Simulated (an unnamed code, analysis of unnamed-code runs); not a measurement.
# AlH3 (R-3c):Al_H, thermodynamic levels from a 64-atom cell

Aim: at which Fermi levels does Al_H in AlH3 (R-3c) change its charge? The model is a cell of 64 host atoms with 1 H taken out and 1 Al put in.

Method: place-levels on r2SCAN runs: charge-transition levels and formation energies with image-charge correction and potential alignment at the atomic sites, in the unnamed code.

**1. The starting structure**

The cell holds 64 atoms: 17 Al and 47 H. Its edges and angles: a = 9.364 Å, b = 9.364 Å, c = 9.364 Å, α = 56.5°, β = 56.5°, γ = 56.5°. It derives from AlH3 (space group R-3c). Nearest the centre at fractional (0.375, 0.561, 0.689): Al28 at 0.00 Å, Al25 at 1.71 Å, Al58 at 1.71 Å, H31 at 2.41 Å, H29 at 2.41 Å, H23 at 2.41 Å, H13 at 2.41 Å, H43 at 2.42 Å.

Coordinates:

```xyz
64
Lattice="4.4328 2.5593 7.8409 -4.4328 2.5593 7.8409 0.0000 -5.1186 7.8409" Properties=species:S:1:pos:R:3 pbc="T T T"
Al    0.0000    0.0000    5.8806
Al    0.0000    0.0000    0.0000
H    -0.8260    1.1286    4.9005
H     1.3904    0.1510    4.9005
H     0.5644    1.2796    6.8608
H    -1.3904   -0.1510    6.8608
H     0.8260   -1.1286    6.8608
H    -0.5644   -1.2796    4.9005
Al    0.0000   -2.5593    9.8011
Al    0.0000   -2.5593    3.9204
H    -0.8260   -1.4307    8.8210
H     1.3904   -2.4083    8.8210
H     0.5644   -1.2796   10.7812
H    -1.3904   -2.7103   10.7812
H     0.8260   -3.6879   10.7812
H    -0.5644   -3.8389    8.8210
Al   -2.2164    1.2796    9.8011
Al   -2.2164    1.2796    3.9204
H    -3.0424    2.4083    8.8210
H    -0.8260    1.4307    8.8210
H    -1.6520    2.5593   10.7812
H    -3.6068    1.1286   10.7812
H    -1.3904    0.1510   10.7812
H    -2.7808    0.0000    8.8210
Al   -2.2164   -1.2796   13.7215
Al   -2.2164   -1.2796    7.8409
H    -3.0424   -0.1510   12.7414
Al   -0.8260   -1.1286   12.7414
H    -1.6520    0.0000   14.7016
H    -3.6068   -1.4307   14.7016
H    -1.3904   -2.4083   14.7016
H    -2.7808   -2.5593   12.7414
Al    2.2164    1.2796    9.8011
Al    2.2164    1.2796    3.9204
H     1.3904    2.4083    8.8210
H     3.6068    1.4307    8.8210
H     2.7808    2.5593   10.7812
H     0.8260    1.1286   10.7812
H     3.0424    0.1510   10.7812
H     1.6520    0.0000    8.8210
Al    2.2164   -1.2796   13.7215
Al    2.2164   -1.2796    7.8409
H     1.3904   -0.1510   12.7414
H     3.6068   -1.1286   12.7414
H     2.7808    0.0000   14.7016
H     0.8260   -1.4307   14.7016
H     3.0424   -2.4083   14.7016
H     1.6520   -2.5593   12.7414
Al    0.0000    2.5593   13.7215
Al    0.0000    2.5593    7.8409
H    -0.8260    3.6879   12.7414
H     1.3904    2.7103   12.7414
H     0.5644    3.8389   14.7016
H    -1.3904    2.4083   14.7016
H     0.8260    1.4307   14.7016
H    -0.5644    1.2796   12.7414
Al    0.0000    0.0000   17.6419
Al    0.0000    0.0000   11.7613
H    -0.8260    1.1286   16.6618
H     1.3904    0.1510   16.6618
H     0.5644    1.2796   18.6220
H    -1.3904   -0.1510   18.6220
H     0.8260   -1.1286   18.6220
H    -0.5644   -1.2796   16.6618
```

Screening for the image-charge correction: ε∞ = (4.62, 4.62, 4.82), ε0 = (11.29, 11.29, 13.67), computed on the host (DFPT, PBEsol, on the r2SCAN cell), and a cell off the functional's own equilibrium shifts the ionic part.

The cell's shortest repeat is 8.9 Å.

**2. Charge states**

Levels follow from differences of total energies between charge states, each relaxed by itself.

Each atom starts 0.05 Å or so off its site in a random direction: a symmetric start keeps its symmetry, and would miss off-centre moves and Jahn–Teller distortions. Forces are taken at the zone centre alone. The cell holds 1 electron fewer than the neutral one, with a uniform background that keeps it neutral on the whole. The electron count is odd, so at least one spin is unpaired; this run locks the moment at 1 μB.

The sampling was tested on the host first: at the k-points planned (1x1x1 Gamma-centred) its energy lies 0.024 eV an atom from the dense-mesh value, so the final energies take a denser sampling.

One of the inputs; charge, spin and start change from state to state.

Contents of qp1_M1.relax_smeared/input.yaml:

```yaml
crystal:
  lattice:
    - [2.21641367, 1.27964705, 3.92043063]
    - [-2.21641367, 1.27964705, 3.92043063]
    - [0.0, -2.55929405, 3.92043065]
  atoms:
    - { symbol: Al, position: [0.5, 0.5, 0.5] }
    - { symbol: Al, position: [0.0, 0.0, 0.0] }
    - { symbol: H, position: [0.37732822, 0.75, 0.12267178] }
    - { symbol: H, position: [0.75, 0.12267178, 0.37732822] }
    - { symbol: H, position: [0.87732822, 0.62267178, 0.25] }
    - { symbol: H, position: [0.25, 0.87732822, 0.62267178] }
    - { symbol: H, position: [0.62267178, 0.25, 0.87732822] }
    - { symbol: H, position: [0.12267178, 0.37732822, 0.75] }
  supercell: [2, 2, 2]
  defects: [{ substitution: { at: 27, symbol: Al } }]
total_charge: 1
basis:
  ecutwfc: 500
  xc_grid: 2
hamiltonian:
  xc: r2scan
kpoints:
  mp_grid: { grid: [1, 1, 1] }
magnetization:
  spin_polarized: true
  initial_magnetization: 1
  spin_locking: { lock_magnetization: hard }
scf:
  occupations: { method: fermi_dirac, width: 0.01 }
  max_iter: 100
output:
  forces: true
  charged_corrections:
    epsilon: [4.62, 4.62, 4.82]
    static_epsilon: [11.29, 11.29, 13.67]
relax:
  f_tol: 0.01
  max_steps: 80
  random_displacement: { amplitude: 0.05, seed: 1645 }
checkpoint:
  write: "../qp1_M1.relax_smeared.run"
  compress: false
  write_wavefunctions: true
  write_every: 100000
```

Run with:

```
> dft run input.yaml --threads 4 --pin off --max-ram 7536MiB --backend cpu --events-out ev --progress --plain --runs-dir out
```

The relaxed structure is kept and the sampling changed to a 2×2×2 shifted mesh.

The run of this state that the levels use, under r2SCAN:

Contents of qp1_M1.point/input.yaml:

```yaml
crystal:
  checkpoint: "../qp1_M1.relax_smeared.run"
  host: checkpoint
total_charge: 1
basis:
  ecutwfc: 500
  xc_grid: 2
hamiltonian:
  xc: r2scan
kpoints:
  mp_grid: { grid: [2, 2, 2], shift: [0.5, 0.5, 0.5] }
magnetization:
  spin_polarized: true
  initial_magnetization: 1
  spin_locking: { lock_magnetization: hard }
scf:
  occupations: { method: fermi_dirac, width: 0.01 }
  max_iter: 100
output:
  forces: true
  eigenvalues: true
  charged_corrections:
    epsilon: [4.62, 4.62, 4.82]
    static_epsilon: [11.29, 11.29, 13.67]
    defect_position: [0.375, 0.55869, 0.69131]
  eigenstates: { localisation: true }
  populations: true
  efg: {}
  band_densities: [{ bands: [v1, v1] }, { bands: [c1, c1] }]
  write_density: true
  write_potential: true
  volumetric_format: npy
  elf: true
checkpoint:
  read: "../qp1_M1.relax_smeared.run"
  write: "../qp1_M1.point.run"
  compress: false
  write_wavefunctions: false
  write_every: 100000
```

Relaxations under r2SCAN at the zone centre alone; times on 4 threads of Arm Neoverse V2, shared host:

```csv
charge,moment (μB),occupations,outcome,steps,largest displacement against the far atoms (Å),time
+1,1,fermi-dirac,converged,14,1.56,2 min
+2,0,fermi-dirac,converged,14,1.55,44 s
```

Single points under r2SCAN at a 2×2×2 shifted mesh; times on 4 threads of Arm Neoverse V2, shared host:

| charge | moment (μB) | occupations | outcome | time |
| --- | --- | --- | --- | --- |
| +1 | 1 | fermi-dirac | converged | 65 s |
| +2 | 0 | fermi-dirac | converged | 22 s |

Distances (Å) from Al28 to the nearest atoms after relaxation with r2SCAN:

| charge | moment (μB) | 1. | 2. | 3. | 4. | 5. | 6. |
| --- | --- | --- | --- | --- | --- | --- | --- |
| +1 | 1 | H 1.76 | H 1.77 | H 1.79 | H 1.82 | H 1.91 | Al 2.57 |
| +2 | 0 | H 1.75 | H 1.76 | H 1.81 | H 1.84 | H 1.94 | Al 2.58 |

**3. Levels against the band edges, r2SCAN**

A charged cell interacts with its images and the background, and its potential has another zero than the host's. place-levels removes the first by a point-charge model, screened by the static dielectric constant since the ions have relaxed around the charge, and the second by comparing potentials at atoms far from the defect.

The host is a run of the defect-free crystal in the same cutoffs, grids and k-points, so that basis and sampling errors cancel in part in the differences. The host is run in a cell of 8 atoms on a matching mesh. Its band edges are searched through the zone by a band path, so the gap is smaller than, or equal to, that on the mesh. Chemical potentials are energies per atom of H (H2 molecule) and Al (fcc), run with the same functional and cutoff.

Contents of levels.point.yaml:

```yaml
host:
  run: host.point.run
states: [qp1_M1.point.run, qp2.point.run]
geometry_from:
  qp1_M1.point.run: qp1_M1.relax_smeared.run
  qp2.point.run: qp2.relax_smeared.run
  host.point.run: host.relax.run
chemical_potentials:
  H:
    energy: -15.945667
    dataset: "<sha256 of the dataset>"
  Al:
    energy: -540.416008
    dataset: <sha256 of the dataset>
epsilon: [4.62, 4.62, 4.82]
static_epsilon: [11.29, 11.29, 13.67]
vertical:
  - { from: qp1_M1.point.run, to: qp1_M1.point_neutral.run }
  - { from: qp2.point.run, to: qp2.point_neutral.run }
```

Run with:

```
> dft place-levels levels.point.yaml -- --threads 4 --pin off --max-ram 7536MiB
```

Numbers of over 12 decimals in the logs are rounded to 6 here.

The program printed:

```text
[... repeated set-up lines and file paths are left out, and long positions are rounded to six places ...]
(+2/+1) 3.077 eV above the valence edge (+3.285 eV without the band-filling correction), in the conduction band
formation energy of charge +2: -2.440 eV with the Fermi level at the valence edge
formation energy of charge +1: +0.637 eV with the Fermi level at the valence edge
vertical +1 to 0: no energy, since no alignment is typed
  the change from vertical[0].from (qp1_M1.point.run) to vertical[0].to (qp1_M1.point_neutral.run): by its potential at epsilon [4.62, 4.62, 4.82] it stands at 0.341 0.348 0.863, with an rms radius of about 4.1 Å (2.4 2.3 2.3 Å across the planes of the cell's [...]
vertical +2 to 0: no energy, since no alignment is typed
  the change from vertical[1].from (qp2.point.run) to vertical[1].to (qp2.point_neutral.run): by its potential at epsilon [4.62, 4.62, 4.82] it stands at 0.347 0.364 0.865, with an rms radius of about 3.9 Å (2.3 2.2 2.2 Å across the planes of the cell's [...]
  edges by r2scan, gap 3.039 eV; the host is sampled to repeats of 17.73 Å
  the defect's cells are sampled to repeats of 17.73 Å, like sampling
  charge +2: -9944.9166 eV with its correction of +1.389 eV, at epsilon [11.29, 11.29, 13.67], aligned at sites: +0.2684 eV, mean over 4 atomic sites at or beyond 4.43 Å from the defect at [0.3750, 0.5587, 0.6913], with +0.000000 for the charge's moments and [...]
  charge +1: -9940.7821 eV with its correction of +0.622 eV, at epsilon [11.29, 11.29, 13.67], aligned at sites: +0.4093 eV, mean over 4 atomic sites at or beyond 4.43 Å from the defect at [0.3750, 0.5587, 0.6913], with +0.000000 for the charge's moments and [...]
  of states[1] (qp2.point.run): it parts from the run at its places by a charge that spreads by about 2.3 Å along one vector (1.3 Å or more is wide), by its potential at epsilon [4.62, 4.62, 4.82], taken for that of held ions (one typed too small widens it), [...]
  of states[0] (qp1_M1.point.run): it parts from the run at its places by a charge that spreads by about 2.4 Å along one vector (1.3 Å or more is wide), by its potential at epsilon [4.62, 4.62, 4.82], taken for that of held ions (one typed too small widens [...]
  of vertical[0].from (qp1_M1.point.run): its sublattices stand up to 0.0305 Å off the host's, which by the two runs' forces adds about +0.04 eV to its energy against the host's, and moves the band edges: relax the crystal first, and build the cells on it; [...]
  vertical[0].to (qp1_M1.point_neutral.run): levels filled in part (TS 0.002 eV): its energy is of no whole electron's
  of vertical[1].from (qp2.point.run): its sublattices stand up to 0.0309 Å off the host's, which by the two runs' forces adds about +0.06 eV to its energy against the host's, and moves the band edges: relax the crystal first, and build the cells on it; [...]
  vertical[1].to (qp2.point_neutral.run): levels filled in part (TS 0.004 eV): its energy is of no whole electron's
```

The job ended after 0.22 s (4 threads of Arm Neoverse V2, shared host).

Levels between the charges placed, in eV above the valence top:

|  | gap (eV) | (+2/+1) |
| --- | --- | --- |
| r2SCAN | 3.04 | 3.08 |

Corrections by state:

```csv
charge,moment (μB),image terms and alignment (eV),band filling (eV),ε used,"over the lowest of its charge, as the program ranks them, band filling apart (eV)"
+2,0.0,1.389,-,"principal values (11.29, 11.29, 13.67)",0.000
+1,1.0,0.622,-0.208,"principal values (11.29, 11.29, 13.67)",0.000
```

The charged structures listed were also run neutral, and place-levels reads from each pair, by the potential or the spins, how wide the charge is by which they differ; that can be the carrier of either run.

```csv
charge,rms radius (Å),spread where it is widest against the cell (Å),wide from (Å),reading
+2,3.9,2.29,1.26,wide
+1,4.1,2.40,1.26,wide
```

The neutral runs of these pairs need not share the spin of the lowest neutral state, and very wide values only mean spread over the cell.

From the program's caveats on the states, each cut to its opening words:

- charge +2: it parts from the run at its places by a charge that spreads by about 2.3 Å along one vector (1.3 Å or more is wide), by its potential at epsilon [4.62, 4.62, [...]
- charge +2, +1 (1 μB): its alignment with the host at atomic sites is doubtful: the cell is too small to show whether the defect's potential has decayed: take a larger one
- charge +2, +1 (1 μB): its alignment with the host at atomic sites is doubtful: the bonds of the host's hydrogens, which are not read, differ in the charged cell from the host's by [...]
- charge +2: the host's ions (past the first shell or, of a walk that freed a part, those that it held) aren't shown at rest: they stand up to 0.271 Å off their sites, 0.42 [...]
- charge +2: its sublattices stand up to 0.0309 Å off the host's, which by the two runs' forces adds about +0.06 eV to its energy against the host's, and moves the band [...]
- charge +1 (1 μB): it parts from the run at its places by a charge that spreads by about 2.4 Å along one vector (1.3 Å or more is wide), by its potential at epsilon [4.62, 4.62, [...]
- charge +1 (1 μB): a band-filling correction moves a carrier to the host's band edge, which changes its energy by -0.208 eV
- charge +1 (1 μB): the host's ions (past the first shell or, of a walk that freed a part, those that it held) aren't shown at rest: they stand up to 0.296 Å off their sites, 0.84 [...]
- charge +1 (1 μB): the far atoms show a dipole or second moment of the defect's charge, for which the correction takes or leaves out 0.144 eV: further moments aren't read, and [...]
- charge +1 (1 μB): its sublattices stand up to 0.0305 Å off the host's, which by the two runs' forces adds about +0.04 eV to its energy against the host's, and moves the band [...]
- charge +1 (1 μB): its moments are held at its close (magnetization.spin_locking), by a field of 0.119 eV a Bohr magneton, and its energy and levels are of the state that this [...]
- charge +1 (1 μB): flagged: stability check not made

The host's formation energy from the elements is -0.067 eV per atom; it sets how far the chemical potentials can move.

Formation energies (eV), Al-rich (Δμ(Al) = 0.00 eV, Δμ(H) = -0.09 eV):

```
charge  Fermi level at the valence top  at the conduction bottom
    +2                           -2.53                      3.55
    +1                            0.55                      3.59
```

Formation energies (eV), H-rich (Δμ(H) = 0.00 eV, Δμ(Al) = -0.27 eV):

| charge | Fermi level at the valence top | at the conduction bottom |
| --- | --- | --- |
| +2 | -2.17 | 3.90 |
| +1 | 0.90 | 3.94 |

**4. Effect of the sampling**

The relaxations' own energies give the levels at their sampling, for comparison.

Contents of levels.relax_mesh.yaml:

```yaml
host:
  run: host.relax.run
states: [qp1_M1.relax_smeared.run, qp2.relax_smeared.run]
chemical_potentials:
  H:
    energy: -15.945667
    dataset: "<sha256 of the dataset>"
  Al:
    energy: -540.416008
    dataset: <sha256 of the dataset>
```

Run with:

```
> dft place-levels levels.relax_mesh.yaml -- --threads 4 --pin off --max-ram 7536MiB
```

The program printed:

```text
(+2/+1) 2.471 eV above the valence edge, 0.549 eV under the conduction edge
formation energy of charge +2: -2.688 eV with the Fermi level at the valence edge
formation energy of charge +1: -0.217 eV with the Fermi level at the valence edge
  edges by r2scan, gap 3.020 eV; the host is sampled to repeats of 8.87 Å
[... the lines on each state left out ...]
```

Wall time 0.07 s (4 threads).

Levels between neighbouring charges, in eV above the valence top:

```
                       gap (eV)  (+2/+1)
the zone centre alone      3.02     2.47
 a 2×2×2 shifted mesh      3.04     3.08
```

Going from the zone centre alone to a 2×2×2 shifted mesh moves formation energies against the elements by up to 0.85 eV; band-filling terms, which differ between samplings, are in these energies.

**5. What a wrong or other choice does**

In this try the input is made faulty on purpose, to show what that does.

A choice is tested by changing it alone.

levels.try0.yaml is levels.point.yaml with these lines changed:

```diff
-static_epsilon: [11.29, 11.29, 13.67]
+static_epsilon: [4.62, 4.62, 4.82]
```

Run with:

```
> dft place-levels levels.try0.yaml -- --threads 4 --pin off --max-ram 7536MiB
```

The program printed:

```text
(+2/+1) 2.656 eV above the valence edge, 0.383 eV under the conduction edge
formation energy of charge +2: -1.601 eV with the Fermi level at the valence edge
formation energy of charge +1: +1.055 eV with the Fermi level at the valence edge
vertical +1 to 0: no energy, since no alignment is typed
vertical +2 to 0: no energy, since no alignment is typed
  edges by r2scan, gap 3.039 eV; the host is sampled to repeats of 17.73 Å
[... the lines on each state left out ...]
```

Elapsed: 0.21 s, on 4 threads of Arm Neoverse V2, shared host.

The change: the electronic dielectric constant for relaxed ions.

Levels in eV above the valence top; the changed ones are not the defect's:

```
           gap (eV)  (+2/+1)
  changed      3.04     2.66
as set up      3.04     3.08
```

The largest shift is 0.42 eV, band-filling terms included.

**6. Outcome**

```yaml
gap_of_the_host: 3.04 eV (r2SCAN)
level_plus_2_plus_1: 3.08 eV above the valence top, past the conduction bottom (3.28 eV above the valence top without the band-filling term)
lowest_of_the_charges_placed_just_above_the_valence_top_0p02_ev: +2
lowest_of_the_charges_placed_just_below_the_conduction_bottom_0p02_ev: +2
lowest_formation_energy_at_mid_gap_of_the_charges_run_al_rich: 0.51 eV
lowest_formation_energy_at_mid_gap_of_the_charges_run_h_rich: 0.87 eV
```

In words: Of the charges placed (+1 and +2), +2 is the lowest from 0.02 eV above the valence top to 0.02 eV below the conduction bottom, a gap of 3.04 eV. Charges above +2 and below +1 were not placed, so these runs say nothing of levels that involve them. States placed: +2 at 0 μB; +1 at 1 μB. Other spin states or structures, where not listed, weren't placed. The program finds carriers beyond a band edge of the host and adds a band-filling term at charge +1 (-0.21 eV); steps to such a charge show no bound level, and a defect level inside a band would be read the same way. At charge +1 and +2 the atom put in ends up to 1.5 Å from its starting place, so the name tells the start alone and the levels can join different sites. Going from the zone centre alone to a 2×2×2 shifted mesh moves formation energies against the elements by up to 0.85 eV; band-filling terms, which differ between samplings, are in these energies. The program doubts the alignment of potentials for at least one state, a sign that the cell is small. What this leaves open: the images are only 8.9 Å apart; r2SCAN makes the gap too small and tends to spread out bound carriers; force components of up to 0.17 eV/Å remain in a run at the final settings.

[Logs are printed without paths, hosts, clocks, repeated set-up lines and the standing remarks that a program may print on its own settings, such as how far it seeks lower states.]

[Hosts, paths, dates, database ids (printed as entryN), source tags and the programs' standing remarks are cut or masked in the printed files.]

[Where a table of states has a column of steps, it counts the stored structures, which are thinned; the runs took as many ionic steps or more.]

[A defect's name tells the site on which it was built; relaxed atoms can leave that site.]

[For some hosts the program warned that the k-mesh of the response run may be too coarse for force constants and the static dielectric constant; such warnings are not shown here.]
